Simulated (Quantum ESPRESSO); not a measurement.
**ZrO2 (Cubic zirconia): how pressure shifts the optical phonon**

By how much does an optical zone-centre mode of ZrO2 (Cubic zirconia) shift under hydrostatic pressure?

Method: DFT LDA, scalar-relativistic, plane waves, PseudoDojo norm-conserving pseudopotentials, in Quantum ESPRESSO 7.5.

The database entry behind the starting cell differs from later determinations by our own check (about 0.5 % short), so it need not match the best structure at ambient conditions.

**1. The relaxed structure**

The structure is cubic, space group Fm-3m (No. 225). Conventional cell: a = 5.024 Å, b = 5.024 Å, c = 5.024 Å, α = 90.00°, β = 90.00°, γ = 90.00°. Zr has 8 O at 2.18 Å nearest. O has 4 Zr at 2.18 Å nearest. Farther neighbours and most contacts between anions are not listed.

This is the cell after its relaxation at this level of theory, not the database cell from which that began.

**2. Runs at several volumes**

The relaxed cell is scaled uniformly; in this structure symmetry fixes all atoms, so nothing has to be relaxed anew. Each volume gets a ground state and a response at Γ. The mode followed is the highest one without the macroscopic field, of symmetry T2g; longitudinal polar modes lie higher. Cutoff 92 Ry, k mesh 8×8×8.

From the response at V/V₀ = 0.94:

Log:

```text
[banners, grids, parts of the stress and lines that vanish by symmetry left out]
Program PHONON v.7.5
     Reading xml data from directory:

[...]
Exchange-correlation= PW
                           (   1   4   0   0   0   0   0)
[...]
kinetic-energy cut-off    =      92.0000  Ry
     charge density cut-off    =     368.0000  Ry
     convergence threshold     =      1.0E-18
[...]
Exchange-correlation= PW
                           (   1   4   0   0   0   0   0)
[...]
q = (   0.0000000   0.0000000   0.0000000 )
     49 Sym.Ops. (with q -> -q+G )
     G cutoff =  403.1752  (  23973 G-vectors)     FFT grid: ( 45, 45, 45)
     number of k points=    29
[...]
Mode symmetry, O_h (m-3m)  point group:
[...]
Dielectric constant
[...]
End of electric fields calculation
          Dielectric constant in cartesian axis
          (       5.725354238      -0.000000000      -0.000000000 )
          (      -0.000000000       5.725354238      -0.000000000 )
          (      -0.000000000      -0.000000000       5.725354238 )
          Effective charges (d Force / dE) in cartesian axis without acoustic sum rule applied (asr)
           atom    1  Zr    Mean Z*:        5.76576
      Ex  (        5.76576        0.00000        0.00000 )
      Ey  (        0.00000        5.76576        0.00000 )
      Ez  (        0.00000       -0.00000        5.76576 )
           atom    2  O     Mean Z*:       -2.88274
      Ex  (       -2.88274       -0.00000       -0.00000 )
      Ey  (       -0.00000       -2.88274        0.00000 )
      Ez  (       -0.00000       -0.00000       -2.88274 )
           atom    3  O     Mean Z*:       -2.88274
      Ex  (       -2.88274       -0.00000        0.00000 )
      Ey  (       -0.00000       -2.88274       -0.00000 )
      Ez  (        0.00000        0.00000       -2.88274 )
          Effective charges Sum: Mean:        0.00028
[...]
Effective charges (d Force / dE) in cartesian axis with asr applied:
           atom    1  Zr    Mean Z*:        5.76567
[...]
atom    2  O     Mean Z*:       -2.88283
[...]
atom    3  O     Mean Z*:       -2.88283
[...]
Representation #   1 modes #   1   2   3
[...]
End of self-consistent calculation
     Convergence has been achieved
     Representation #   2 modes #   4   5   6
[...]
End of self-consistent calculation
     Convergence has been achieved
     Representation #   3 modes #   7   8   9
[...]
End of self-consistent calculation
     Convergence has been achieved
[...]
Dielectric constant in cartesian axis
          (       5.725354238      -0.000000000      -0.000000000 )
          (      -0.000000000       5.725354238      -0.000000000 )
          (      -0.000000000      -0.000000000       5.725354238 )
          Effective charges (d Force / dE) in cartesian axis without acoustic sum rule applied (asr)
           atom    1  Zr    Mean Z*:        5.76576
      Ex  (        5.76576        0.00000        0.00000 )
      Ey  (        0.00000        5.76576        0.00000 )
      Ez  (        0.00000       -0.00000        5.76576 )
           atom    2  O     Mean Z*:       -2.88274
      Ex  (       -2.88274       -0.00000       -0.00000 )
      Ey  (       -0.00000       -2.88274        0.00000 )
      Ez  (       -0.00000       -0.00000       -2.88274 )
           atom    3  O     Mean Z*:       -2.88274
      Ex  (       -2.88274       -0.00000        0.00000 )
      Ey  (       -0.00000       -2.88274       -0.00000 )
      Ez  (        0.00000        0.00000       -2.88274 )
          Effective charges Sum: Mean:        0.00028
[...]
Effective charges (d Force / dE) in cartesian axis with asr applied:
           atom    1  Zr    Mean Z*:        5.76567
[...]
atom    2  O     Mean Z*:       -2.88283
[...]
atom    3  O     Mean Z*:       -2.88283
[...]
q = (    0.000000000   0.000000000   0.000000000 )
[...]
freq (    1) =      -0.027580 [THz] =      -0.919980 [cm-1]
     freq (    2) =      -0.027580 [THz] =      -0.919980 [cm-1]
     freq (    3) =      -0.027580 [THz] =      -0.919980 [cm-1]
     freq (    4) =       9.947397 [THz] =     331.809452 [cm-1]
     freq (    5) =       9.947397 [THz] =     331.809452 [cm-1]
     freq (    6) =       9.947397 [THz] =     331.809452 [cm-1]
     freq (    7) =      19.159895 [THz] =     639.105311 [cm-1]
     freq (    8) =      19.159895 [THz] =     639.105311 [cm-1]
     freq (    9) =      19.159895 [THz] =     639.105311 [cm-1]
[...]
Mode symmetry, O_h (m-3m)  point group:
     freq (   1-   3) =         -0.9  [cm-1]   --> T_1u G_15  G_4- I
     freq (   4-   6) =        331.8  [cm-1]   --> T_1u G_15  G_4- I
     freq (   7-   9) =        639.1  [cm-1]   --> T_2g G_25' G_5+ R

   JOB DONE.
```

One volume, V/V₀ = 1.03, is held back as a test.

```
V/V₀  volume (Å³/atom)  pressure (GPa)   ω (cm⁻¹)
0.94             9.935           19.10     639.11
0.97            10.252            8.81     610.12
   1            10.569            0.00     582.80
1.03            10.886           -7.53  held back
1.06            11.204          -13.98     532.59
```

**3. The fit**

The mode Grüneisen parameter is γ = −d ln ω / d ln V.

```csv
ln(V/V₀),ln ω
-0.0619,6.4601
-0.0305,6.4137
0.0000,6.3678
0.0583,6.2778
```

A straight line through these points has the slope -1.519, so γ = 1.52; at V/V₀ = 1.03 it predicts ω = exp(6.3669 − 0.0449) = 556.68 cm⁻¹.

A parabola of pressure against ln V through V/V₀ = 0.97, 1 and 1.03 gives the bulk modulus B = −dP/d ln V = 272 GPa at V₀. With ω₀ from the fitted line the pressure coefficient follows as dω/dP = γ ω₀ / B = 1.52 × 582.2 / 272 = 3.26 cm⁻¹/GPa.

**4. The run that was held back**

Log:

```text
[banners, grids, parts of the stress and lines that vanish by symmetry left out]
[banner, memory and clock lines left out]
Program PHONON v.7.5

[...]
Exchange-correlation= PW
                           (   1   4   0   0   0   0   0)
[...]
kinetic-energy cut-off    =      92.0000  Ry
     charge density cut-off    =     368.0000  Ry
     convergence threshold     =      1.0E-18
[...]
Exchange-correlation= PW
                           (   1   4   0   0   0   0   0)
[...]
q = (   0.0000000   0.0000000   0.0000000 )
     49 Sym.Ops. (with q -> -q+G )
     G cutoff =  428.5157  (  26301 G-vectors)     FFT grid: ( 45, 45, 45)
     number of k points=    29
[...]
Mode symmetry, O_h (m-3m)  point group:
[...]
Dielectric constant
[...]
End of electric fields calculation
          Dielectric constant in cartesian axis
          (       5.802874678      -0.000000000      -0.000000000 )
          (      -0.000000000       5.802874678       0.000000000 )
          (      -0.000000000       0.000000000       5.802874678 )
          Effective charges (d Force / dE) in cartesian axis without acoustic sum rule applied (asr)
           atom    1  Zr    Mean Z*:        5.73425
      Ex  (        5.73425       -0.00000        0.00000 )
      Ey  (       -0.00000        5.73425        0.00000 )
      Ez  (       -0.00000        0.00000        5.73425 )
           atom    2  O     Mean Z*:       -2.86696
      Ex  (       -2.86696        0.00000        0.00000 )
      Ey  (        0.00000       -2.86696       -0.00000 )
      Ez  (        0.00000       -0.00000       -2.86696 )
[...]
(      -0.000000000       0.000000000       5.802874678 )
          Effective charges (d Force / dE) in cartesian axis without acoustic sum rule applied (asr)
           atom    1  Zr    Mean Z*:        5.73425
      Ex  (        5.73425       -0.00000        0.00000 )
      Ey  (       -0.00000        5.73425        0.00000 )
      Ez  (       -0.00000        0.00000        5.73425 )
           atom    2  O     Mean Z*:       -2.86696
      Ex  (       -2.86696        0.00000        0.00000 )
      Ey  (        0.00000       -2.86696       -0.00000 )
      Ez  (        0.00000       -0.00000       -2.86696 )
           atom    3  O     Mean Z*:       -2.86696
      Ex  (       -2.86696        0.00000        0.00000 )
      Ey  (        0.00000       -2.86696       -0.00000 )
      Ez  (        0.00000       -0.00000       -2.86696 )
          Effective charges Sum: Mean:        0.00033
[...]
Effective charges (d Force / dE) in cartesian axis with asr applied:
           atom    1  Zr    Mean Z*:        5.73414
[...]
atom    2  O     Mean Z*:       -2.86707
[...]
atom    3  O     Mean Z*:       -2.86707
[...]
q = (    0.000000000   0.000000000   0.000000000 )
[...]
freq (    1) =      -0.018504 [THz] =      -0.617243 [cm-1]
     freq (    2) =      -0.018504 [THz] =      -0.617243 [cm-1]
     freq (    3) =      -0.018504 [THz] =      -0.617243 [cm-1]
     freq (    4) =       6.929378 [THz] =     231.139164 [cm-1]
     freq (    5) =       6.929378 [THz] =     231.139164 [cm-1]
     freq (    6) =       6.929378 [THz] =     231.139164 [cm-1]
     freq (    7) =      16.697804 [THz] =     556.978794 [cm-1]
     freq (    8) =      16.697804 [THz] =     556.978794 [cm-1]
     freq (    9) =      16.697804 [THz] =     556.978794 [cm-1]
[...]
Mode symmetry, O_h (m-3m)  point group:
     freq (   1-   3) =         -0.6  [cm-1]   --> T_1u G_15  G_4- I
     freq (   4-   6) =        231.1  [cm-1]   --> T_1u G_15  G_4- I
     freq (   7-   9) =        557.0  [cm-1]   --> T_2g G_25' G_5+ R
```

It gives 556.98 cm⁻¹ against the predicted 556.68 cm⁻¹, a miss of 0.3 cm⁻¹.

**5. Summary of results**

```json
{
 "mode Grüneisen parameter": "1.519",
 "bulk modulus": "272 GPa",
 "pressure coefficient": "3.26 cm⁻¹/GPa"
}
```

The highest optical mode of ZrO2 (Cubic zirconia) without the LO-TO term stiffens by 3.26 cm⁻¹ a GPa near the relaxed volume, with γ = 1.52. The power law meets all 5 runs within 0.10 %; between neighbouring volumes γ runs from 1.48 to 1.56. Such a coefficient turns a measured shift of this mode into a hydrostatic stress; uniaxial or biaxial stress splits the mode and needs deformation potentials. These are harmonic values at zero temperature for the structure held cubic, which a run at Γ can't show to be stable; the bulk modulus rests on three points.

Wall times in the study that this comes from, which may hold more runs than are used here (LDA, ZrO2, 3 atoms, k-mesh 8×8×8, cutoff 92 Ry), all on 4 MPI ranks of Intel Xeon at 2.60GHz (Ice Lake), shared host:

| program | run | runs | wall time |
| --- | --- | --- | --- |
| Quantum ESPRESSO's pw.x | SCF | 5 | 10 to 13 s each |
| Quantum ESPRESSO's ph.x | phonons by linear response | 5 | 3.1 to 3.5 min each |

Each time is that of one step. Some steps read the files of earlier runs, which need not all be listed here.

[Host names and launcher messages were left out of these logs when they were recorded.]

[Logs are printed without paths, hosts, clocks, repeated set-up lines and the standing remarks that a program may print on its own settings, such as how far it seeks lower states.]

[Hosts, paths, dates, database ids (printed as entryN), source tags and the programs' standing remarks are cut or masked in the printed files.]
